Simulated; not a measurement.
# Monolayer Mg2Al2Se5: surface electronic structure, part 3 of 3

Wanted: the bands by layer, the work function or ionisation potential, and valence spectra of monolayer Mg2Al2Se5.

DFT, LDA, plane-wave PAW, default files, scalar-relativistic.

So far, gap on the k-mesh (eV): step 2 (the crystal that the slab is cut from) 1.03.

**4. Layer-resolved bands, DOS and potential (continued)**

The DOS has structure finer than the step of the table below, so its rows give means over 1 eV, whole bins alone (the curve runs from -15.7 to 5.19 eV). Peaks (eV: height): total -3.3: 8.05, -2.5: 9.07, -0.7: 8.15, 4.9: 7.92; Se 4p -3.3: 6.21, -2.5: 7.73, -1.7: 6.26, -0.7: 7.66; Se 4s -13.0: 5.39, -12.0: 6.75, -11.6: 6.23; Al 3p 2.3: 1.12, 3.8: 2.25, 4.5: 2.22, 4.9: 2.47; Al 3s -6.1: 1.61, 2.4: 0.736, 3.5: 1.22, 3.8: 1.18.

* holds the states left over by the projection beside any projected weight of its own. Table of DOS by E, zero at the valence-band maximum; means over each step; values in states/eV/cell:

| E (eV) | total | Se 4p | Se 4s | Al 3p | Al 3s | Mg 3s | Mg 3p* |
| --- | --- | --- | --- | --- | --- | --- | --- |
| -15 | 0 | 0 | 0 | 0 | 0 | 0 | 0 |
| -14 | 1.02 | 0.0156 | 0.730 | 0.108 | 0.155 | 0.00831 | 0 |
| -13 | 3.65 | 0.0283 | 2.82 | 0.515 | 0.141 | 0.139 | 2.4e-5 |
| -12 | 5.10 | 0.0490 | 4.40 | 0.325 | 0.114 | 0.198 | 0.00848 |
| -11 | 0.231 | 0.00199 | 0.218 | 0.00300 | 0.00163 | 0.00469 | 8.2e-4 |
| -10 | 0 | 0 | 0 | 0 | 0 | 0 | 0 |
| -9 | 0 | 0 | 0 | 0 | 0 | 0 | 0 |
| -8 | 0 | 0 | 0 | 0 | 0 | 0 | 0 |
| -7 | 0.0172 | 0.0100 | 3.1e-4 | 0.00148 | 0.00513 | 8.2e-5 | 1.8e-4 |
| -6 | 2.73 | 1.58 | 0.105 | 0.162 | 0.833 | 0.0202 | 0.0259 |
| -5 | 1.78 | 1.12 | 0.114 | 0.121 | 0.291 | 0.114 | 0.0143 |
| -4 | 5.53 | 4.16 | 0.122 | 0.791 | 0.0656 | 0.340 | 0.0565 |
| -3 | 6.26 | 4.97 | 0.164 | 0.790 | 0.0748 | 0.184 | 0.0834 |
| -2 | 6.52 | 5.89 | 0.0832 | 0.274 | 0.0252 | 0.101 | 0.140 |
| -1 | 5.66 | 5.34 | 0.0406 | 0.0906 | 0.0264 | 0.0269 | 0.140 |
| 0 | 1.50 | 1.44 | 0.00566 | 0.0247 | 0.00384 | 0.00345 | 0.0279 |
| 1 | 0.0288 | 0.00287 | 0.00552 | 0.00785 | 0.0102 | 9.1e-4 | 0.00149 |
| 2 | 1.87 | 0.285 | 0.195 | 0.715 | 0.381 | 0.0666 | 0.225 |
| 3 | 3.64 | 0.852 | 0.193 | 0.917 | 0.761 | 0.290 | 0.623 |
| 4 | 4.72 | 0.951 | 0.221 | 1.39 | 0.544 | 0.535 | 1.08 |

This run's widths, added to any smearing of the DOS itself: Gaussian 0.35 eV, Lorentzian 0.05 eV plus 0.05 an eV of depth. Intensity against binding energy, zero at the valence-band maximum; values in % of the maximum within 13 eV:

| binding energy (eV) | 21.2 eV | 60 eV | 1486.7 eV | 5414.7 eV | 5950 eV |
| --- | --- | --- | --- | --- | --- |
| -1 | 1.05 | 0.640 | 1.23 | 0.671 | 0.631 |
| 0 | 17.4 | 4.73 | 18.5 | 8.67 | 7.99 |
| 1 | 74.0 | 21.3 | 78.0 | 36.6 | 33.8 |
| 2 | 88.1 | 36.7 | 87.7 | 41.1 | 37.9 |
| 3 | 74.7 | 50.4 | 74.3 | 35.8 | 33.2 |
| 4 | 64.4 | 45.5 | 68.2 | 33.2 | 30.9 |
| 5 | 18.8 | 23.9 | 24.1 | 13.5 | 12.8 |
| 6 | 29.1 | 47.6 | 35.8 | 18.8 | 17.7 |
| 7 | 3.05 | 5.19 | 4.42 | 2.74 | 2.63 |
| 8 | 0.920 | 2.35 | 2.35 | 1.96 | 1.92 |
| 9 | 0.499 | 2.60 | 2.79 | 2.74 | 2.72 |
| 10 | 0.325 | 4.47 | 5.18 | 5.52 | 5.51 |
| 11 | - | 14.9 | 20.5 | 22.7 | 22.7 |
| 12 | - | 69.2 | 89.8 | 99.8 | 99.8 |
| 13 | - | 100 | 72.4 | 77.7 | 77.6 |
| 14 | - | 41.7 | 27.3 | 28.7 | 28.6 |
| 15 | - | 7.81 | 5.71 | 6.05 | 6.04 |

Maxima picked by a test of local sharpness, so broad peaks and shoulders can be missing; peaks within 0.45 eV of a curve's cut are left out. Valence peaks, by row:

| photon energy (eV) | binding energy (eV) | height (% of the maximum within 13 eV) | main shell | its share (%) |
| --- | --- | --- | --- | --- |
| 21.2 | 6.039 | 29.38 | Se 4p | 96.14 |
| 21.2 | 3.339 | 85.94 | Se 4p | 99.4 |
| 21.2 | 2.389 | 100 | Se 4p | 99.7 |
| 21.2 | 0.739 | 87.95 | Se 4p | 99.87 |
| 60 | 13.14 | 104.6 | Se 4s | 84.69 |
| 60 | 12.19 | 71.75 | Se 4s | 82.72 |
| 60 | 6.039 | 48.09 | Al 3s | 61.82 |
| 60 | 3.339 | 59.13 | Se 4p | 46.4 |
| 60 | 2.489 | 50.97 | Se 4p | 59.36 |
| 60 | 0.739 | 24.92 | Se 4p | 74.18 |
| 1487 | 13.04 | 72.75 | Se 4s | 96.57 |
| 1487 | 12.04 | 90.06 | Se 4s | 97.23 |
| 1487 | 6.039 | 36.03 | Se 4p | 69.92 |
| 1487 | 3.339 | 88.55 | Se 4p | 90.49 |
| 1487 | 2.389 | 100 | Se 4p | 94.79 |
| 1487 | 0.739 | 93.24 | Se 4p | 97.84 |
| 5415 | 13.04 | 77.93 | Se 4s | 98.48 |
| 5415 | 12.04 | 100 | Se 4s | 98.79 |
| 5415 | 5.989 | 18.9 | Se 4p | 58.54 |
| 5415 | 3.389 | 43.46 | Se 4p | 82.52 |
| 5415 | 2.389 | 47.31 | Se 4p | 89.95 |
| 5415 | 0.739 | 43.71 | Se 4p | 95.76 |
| 5950 | 13.04 | 77.83 | Se 4s | 98.57 |
| 5950 | 12.04 | 100 | Se 4s | 98.87 |
| 5950 | 5.989 | 17.78 | Se 4p | 57.09 |
| 5950 | 3.389 | 40.44 | Se 4p | 81.38 |
| 5950 | 2.389 | 43.78 | Se 4p | 89.23 |
| 5950 | 0.739 | 40.28 | Se 4p | 95.43 |

From the valence-band maximum. Table of planar mean, electrostatic potential by z:

| z (Å) | planar mean, electrostatic potential (eV) |
| --- | --- |
| 0 | 5.26 |
| 1 | 5.26 |
| 2 | 5.26 |
| 3 | 5.26 |
| 4 | 5.26 |
| 5 | 5.25 |
| 6 | 4.97 |
| 7 | -0.0980 |
| 8 | -6.09 |
| 9 | -2.66 |
| 10 | 2.61 |
| 11 | -1.46 |
| 12 | -4.61 |
| 13 | -1.63 |
| 14 | -1.89 |
| 15 | -3.54 |
| 16 | -3.11 |
| 17 | -0.867 |
| 18 | 2.14 |
| 19 | -4.01 |
| 20 | -4.19 |
| 21 | 2.96 |
| 22 | 5.15 |
| 23 | 5.26 |
| 24 | 5.26 |
| 25 | 5.26 |
| 26 | 5.26 |
| 27 | 5.26 |

Shapes are the site's partial DOS without matrix elements, which overweights lines from ligand s bands. Intensity against emission energy less the core level's binding energy, zero at the valence-band maximum; read off at these points; 7 of 11 lines; values in % of the unpolarised maximum:

| emission energy less the core level's binding energy (eV) | Se K-beta valence | Se K-beta valence, E along x | Se K-beta valence, E along y | Se K-beta valence, E along z | Se L3-N1 | Al K-beta | Al K-beta, E along x |
| --- | --- | --- | --- | --- | --- | --- | --- |
| -15.0 | 2.01 | 1.96 | 1.96 | 2.11 | 17.6 | 5.34 | 5.61 |
| -14.0 | 2.50 | 2.42 | 2.42 | 2.68 | 46.1 | 19.5 | 22.0 |
| -13.0 | 3.10 | 3.01 | 3.01 | 3.29 | 87.2 | 44.8 | 48.6 |
| -12.0 | 3.75 | 3.68 | 3.68 | 3.90 | 98.6 | 31.9 | 11.5 |
| -11.0 | 4.54 | 4.50 | 4.50 | 4.62 | 46.7 | 8.89 | 4.14 |
| -10.0 | 5.83 | 5.83 | 5.83 | 5.83 | 17.2 | 3.71 | 2.48 |
| -9.0 | 8.11 | 8.17 | 8.17 | 7.98 | 8.70 | 2.66 | 2.15 |
| -8.0 | 12.4 | 12.6 | 12.6 | 12.0 | 5.50 | 2.90 | 2.63 |
| -7.0 | 21.1 | 21.6 | 21.6 | 20.0 | 4.52 | 5.76 | 5.48 |
| -6.0 | 35.1 | 35.2 | 35.2 | 34.9 | 5.94 | 20.0 | 19.0 |
| -5.0 | 51.8 | 50.5 | 50.5 | 54.5 | 6.14 | 24.0 | 23.6 |
| -4.0 | 76.5 | 74.7 | 74.7 | 79.9 | 6.38 | 85.5 | 86.9 |
| -3.0 | 94.9 | 92.6 | 92.6 | 99.6 | 6.63 | 87.8 | 102 |
| -2.2 | 100.0 | 96.9 | 96.9 | 106 | 4.96 | 49.7 | 52.5 |
| -2.0 | 99.5 | 96.7 | 96.7 | 105 | 4.46 | 36.8 | 38.3 |
| -1.0 | 86.9 | 88.3 | 88.3 | 84.1 | 2.76 | 14.9 | 15.0 |
| 0.0 | 55.3 | 58.6 | 58.6 | 48.7 | 1.46 | 5.85 | 6.81 |
| 1.0 | 27.7 | 29.3 | 29.3 | 24.5 | 0.884 | 1.89 | 2.01 |

Recipe: projected DOS times atomic cross section and asymmetry factor (linear light, 10° from the polarisation), occupied states only, Fermi edge at 300 K, a Lorentzian width of 0.05 eV growing by 0.05 eV per eV of binding energy, and a resolution of 0.35 eV. Each atom is damped by exp[−depth/(λ cos θ)], θ = 45° from the normal, λ from the universal curve. Curves are cut 10 eV under the photon energy, above any shell that the free atom's threshold puts out of reach, or at the lower edge of the window: 10.9 eV at 21.2 eV, 15.7 eV at 60 eV, 15.7 eV at 1486.7 eV, 15.7 eV at 5414.7 eV and 15.7 eV at 5950 eV. A star in tables and legends marks shells that hold the states left over by the projection (1.2 % of the filled ones), a stand-in for orbitals that the files don't project on. Matrix elements of the solid and inelastic losses aren't modelled, nor non-dipole terms, which matter above 3 keV.

How the area divides among the shells (%):

| shell | 21.2 eV | 60 eV | 1486.7 eV | 5414.7 eV | 5950 eV |
| --- | --- | --- | --- | --- | --- |
| Se 4s | 0.0 | 46.3 | 37.6 | 59.6 | 61.6 |
| Se 4p | 99.3 | 23.0 | 58.8 | 37.8 | 35.9 |
| Al 3s | 0.5 | 13.2 | 2.4 | 1.9 | 1.9 |
| Al 3p | 0.1 | 15.1 | 0.3 | 0.1 | 0.1 |
| Mg 3s | 0.2 | 2.0 | 0.8 | 0.6 | 0.6 |

Regions along c: top from 17.8 to 24.0 Å, middle from 11.7 to 16.0 Å.

States with weight above 0.08 nearest the zero at K of the zone, within the window kept, -6.4 to 5.7 eV (levels that the program groups as degenerate share a row):

| E (eV) | weight, total | weight, top | weight, middle |
| --- | --- | --- | --- |
| -4.05 | 2.00 | 0.11 | 1.30 |
| -3.30 | 1.00 | 0.04 | 0.50 |
| -3.25 | 2.00 | 0.34 | 0.37 |
| -2.44 | 1.00 | 0.05 | 0.15 |
| -2.40 | 2.00 | 0.53 | 0.61 |
| -1.66 | 2.00 | 0.42 | 0.50 |
| -0.74 | 1.00 | 0.04 | 0.56 |
| 3.31 | 1.00 | 0.37 | 0.12 |
| 3.54 | 2.00 | 0.60 | 0.55 |
| 3.65 | 1.00 | 0.39 | 0.08 |

States with weight above 0.08 nearest the zero at Γ of the zone, within the window kept, -6.4 to 5.7 eV (levels that the program groups as degenerate share a row):

| E (eV) | weight, total | weight, top | weight, middle |
| --- | --- | --- | --- |
| -3.20 | 1.00 | 0.28 | 0.36 |
| -2.24 | 1.00 | 0.30 | 0.17 |
| -2.04 | 2.00 | 0.98 | 0.00 |
| -2.04 | 2.00 | 0.99 | 0.00 |
| -0.81 | 1.00 | 0.17 | 0.46 |
| -0.61 | 2.00 | 0.03 | 1.30 |
| -0.28 | 2.00 | 0.07 | 0.26 |
| 0.00 | 2.00 | 0.05 | 0.93 |
| 1.28 | 1.00 | 0.46 | 0.06 |
| 1.47 | 1.00 | 0.44 | 0.06 |

States with weight above 0.08 nearest the zero at M of the zone, within the window kept, -6.4 to 5.7 eV (levels that the program groups as degenerate share a row):

| E (eV) | weight, total | weight, top | weight, middle |
| --- | --- | --- | --- |
| -2.52 | 1.00 | 0.31 | 0.27 |
| -2.34 | 1.00 | 0.17 | 0.36 |
| -2.05 | 1.00 | 0.37 | 0.09 |
| -1.73 | 1.00 | 0.01 | 0.70 |
| -1.01 | 1.00 | 0.04 | 0.15 |
| -0.89 | 1.00 | 0.10 | 0.56 |
| -0.44 | 1.00 | 0.03 | 0.41 |
| 1.65 | 1.00 | 0.44 | 0.07 |
| 1.74 | 1.00 | 0.46 | 0.03 |
| 2.47 | 1.00 | 0.26 | 0.34 |

The largest force component on a free atom is 0.120 eV/Å. The relaxation held a dispersion term that this run leaves out, so the two needn't agree; the term doesn't enter the levels.

**5. Density and potential on the grid**

The density, the localisation function and the potential are written on the grid, to look at the bonding.

File input.yaml:

```yaml
crystal:
  lattice:
    - [3.8872864197, 0.0, 0.0]
    - [-1.9436432099, 3.3664887913, 0.0]
    - [0.0, 0.0, 27.6849024961]
  atoms:
    - { symbol: Se, position: [0.3333333333, 0.6666666667, 0.7222498329] }
    - { symbol: Al, position: [0.6666666667, 0.3333333333, 0.6853147852] }
    - { symbol: Se, position: [0.6666666667, 0.3333333333, 0.6032835994] }
    - { symbol: Mg, position: [0.3333333333, 0.6666666667, 0.5550659059] }
    - { symbol: Se, position: [0.0, 0.0, 0.5] }
    - { symbol: Mg, position: [0.6666666667, 0.3333333333, 0.4449340941] }
    - { symbol: Se, position: [0.3333333333, 0.6666666667, 0.3967164006] }
    - { symbol: Al, position: [0.3333333333, 0.6666666667, 0.3146852148] }
    - { symbol: Se, position: [0.6666666667, 0.3333333333, 0.2777501671] }
kpoints:
  mp_grid: { grid: [12, 12, 1] }
scf:
  occupations: { method: fermi_dirac, width: 0.02 }
  n_extra_bands: 9
hamiltonian:
  xc: lda
  pseudopotentials: { kind: paw }
output:
  forces: true
  write_density: true
  write_potential: true
  elf: true
  volumetric_format: npy
```

Run with:

```console
$ dft run input.yaml --threads 2 --pin off --max-ram 6144MiB --backend cpu --events-out ev --progress --plain --runs-dir out
```

Numbers of over 12 decimals in the logs are rounded to 6 here.

What it wrote:

```text
[...]
Crystal: 9 atoms, lattice volume = 362.299 Å³
Basis set: ecut = 420 eV, 7161 PW (Γ)
Bands: 62, of which v1, the nominal top of the filled ones, is band 53 counted from 1 (52 counted from 0)
Symmetry: 12 space group operations
[...]
k-points: 19 of 144
[...]
SCF iter   1: F=—  HF=-31754.380592 eV  |F-HF|=—  |Δ(HF+E_count)|=         —  Δρ=3.83e-3  dr2=1.19e-1  ethr=1.77e-3  ⟨swp⟩=9.1  Hψ=5047  notcnv=0  defer=1
[...]
SCF iter   8: F=-31754.354102 eV  HF=-31754.354102 eV  |F-HF|=1.22e-8  |Δ(HF+E_count)|=   4.88e-8  Δρ=1.81e-6  dr2=1.83e-8  ethr=9.43e-11  ⟨swp⟩=17.7  Hψ=9082  notcnv=0
SCF 1 converged in 8 iterations: F = -31754.354102 eV  dr2 = 1.83e-8
[...]
SCF converged after 8 iterations
Free energy (F): -31754.354102 eV
[...]
Internal energy: -31754.354102 eV  (E = F + TS)
E sigma→0 (E₀):  -31754.354102 eV
Fermi energy:    2.036581 eV
[...]
--- Forces (eV/Å), atoms counted from 1 ---
  atom   1  Se    -0.00000000    -0.00000000     0.11967108
  atom   2  Al     0.00000000     0.00000000     0.05082702
  atom   3  Se     0.00000000     0.00000000     0.04121154
  atom   4  Mg    -0.00000000    -0.00000000     0.01543726
  atom   5  Se     0.00000000     0.00000000     0.00000000
  atom   6  Mg     0.00000000     0.00000000    -0.01543726
  atom   7  Se    -0.00000000    -0.00000000    -0.04121154
  atom   8  Al    -0.00000000    -0.00000000    -0.05082702
  atom   9  Se     0.00000000     0.00000000    -0.11967108
  max |Σ_I F_I| component: 1.39e-17 eV/Å
--- Band table (eV; the first three rows and the last of 19) ---
  k-point 0: bands = [... 49 lower, 1.0919, 1.0919, 1.3755, 1.3755, 2.6597, 2.8434, 4.7765, 5.3728, ... 5 higher]
  k-point 1: bands = [... 49 lower, 0.9013, 1.0419, 1.0829, 1.3692, 3.1196, 3.2498, 5.1350, 5.4260, ... 5 higher]
  k-point 2: bands = [... 49 lower, 0.4660, 0.7670, 0.8983, 1.3143, 3.7280, 3.8293, 5.2071, 5.2654, ... 5 higher]
  k-point 18: bands = [... 49 lower, -1.0294, -0.2836, -0.2836, 0.6385, 4.6880, 4.9185, 4.9185, 5.0258, ... 5 higher]
```

The job ended after 16 s (2 threads of Arm Neoverse V1, shared host; peak memory 0.74 GiB; 31 s of CPU time).

Electrostatic potential energy in the ca plane at fractional y = 0.333, with atoms of Al and Se and Mg within 0.2 Å of it. With pseudopotentials it is smooth inside the atoms' cores, unlike the true potential.

Ten even steps from '0' (-19 eV) to '9' (7 eV), each cell a mean:
```
99998766678899888754688764567899999999999999
99997410258999997301037410026899999999999999
99986100037899986035305214305799999999999999
99986100027899986045304225304799999999999999
99997400157999997211026410026899999999999999
99998755678999988743578753467899999999999999
99888888888888888888999887777889999999999999
88877899988777777899999998876789999999999999
88877899987777777899999998876789999999999999
99888888888888888889999988777889999999999999
```
Columns run along c (16.0 Å, from fractional 0.36 to 0.93 of the cell; values clipped at the 3rd and 97th percentile), rows up along a (3.9 Å). Atoms in or near the plane, at fractional coordinates: Al at (0.69, 0.67), Se at (0.60, 0.67), Mg at (0.44, 0.67).

Valence density in the ca plane at fractional y = 0.333, with atoms of Al and Se and Mg within 0.2 Å of it. It is the smooth field of the valence electrons, not physical close to the nuclei.

Ten steps, logarithmic in the rise over the least value, from '0' (0 e/Å³) to '9' (27 e/Å³), each cell a mean:
```
00001000001100001122211001111000000000000000
00000134200000001245421110110000000000000000
00000379610000001489732100000000000000000000
00000389720000001489842100000000000000000000
00000145300000001356422110010000000000000000
00001000000000001122211001111000000000000000
00111100011111000111100000111100000000000000
01111100011111100000000000111110000000000000
01111100011111100000000000111110000000000000
00111100011111000011000000111100000000000000
```
Columns run along c (16.0 Å, from fractional 0.36 to 0.93 of the cell), rows up along a (3.9 Å). Atoms in or near the plane, at fractional coordinates: Al at (0.69, 0.67), Se at (0.60, 0.67), Mg at (0.44, 0.67).

ELF in the ca plane at fractional y = 0.333, with atoms of Al and Se and Mg within 0.2 Å of it. It is the smooth field of the valence electrons, not physical close to the nuclei.

Ten even steps from '0' (0.00) to '9' (0.85), each cell a mean:
```
13566310135653225899876435887542100000000000
01232023102221127998889731365310000000000000
00010243410100037853589821012100000000000000
00010243410000037852489811012100000000000000
00121034201211037987889821254310000000000000
12466300035543126999887535786532100000000000
35788631367876312677653235787765310000000000
57888731368898410122110025777776531000000000
57888731368898410121100025777777531000000000
36788731367887312577642125787765310000000000
```
Columns run along c (16.0 Å, from fractional 0.36 to 0.93 of the cell), rows up along a (3.9 Å). Atoms in or near the plane, at fractional coordinates: Al at (0.69, 0.67), Se at (0.60, 0.67), Mg at (0.44, 0.67).

**6. Summary of results**

```
ionisation potential          : 5.26 eV
electron affinity (Kohn–Sham) : 3.98 eV
```

In words: The valence top of monolayer Mg2Al2Se5 lies 5.26 eV below the vacuum and the lowest empty level 3.98 eV. The gap on the path is direct at Γ. The scalar-relativistic gap is 0.25 eV wider than in the crystal as given, the usual direction, since the bands that disperse along the stacking narrow in few sheets; relaxation of the sheet may add to it. At 21.2 eV the valence spectrum has its highest listed peaks within 10.5 eV at 0.7 eV (Se 4p), 2.4 eV (Se 4p), 3.3 eV (Se 4p) and 6.0 eV (Se 4p). At 1486.7 eV the valence spectrum has its highest listed peaks within 13 eV at 0.7 eV (Se 4p), 2.4 eV (Se 4p), 3.3 eV (Se 4p), 6.0 eV (Se 4p) and 12.0 eV (Se 4s). The shell named is the one with most of the intensity, cross sections included, not always the one with most states there. In the main run, from 1486.7 eV towards hard X-rays the Se 4s share grows by 24 points, as its cross section falls more slowly with photon energy than those of the shells it gains on. The structure comes from a computed Materials Project entry, not from a measurement. The in-plane lattice is the parent's, not this functional's own, and band edges are sensitive to such strain. The affinity uses the Kohn–Sham gap, which is too small, so the true affinity is lower and the true ionisation potential usually higher.

[Logs are printed without paths, hosts, clocks, repeated set-up lines and the standing remarks that a program may print on its own settings, such as how far it seeks lower states.]

[Hosts, paths, dates, database ids (printed as entryN), source tags and the programs' standing remarks are cut or masked in the printed files.]

[Maps of the electrostatic potential energy from the program leave out the sawtooth potential of an applied field or a dipole correction, so their vacuum need not be flat; work functions include it.]
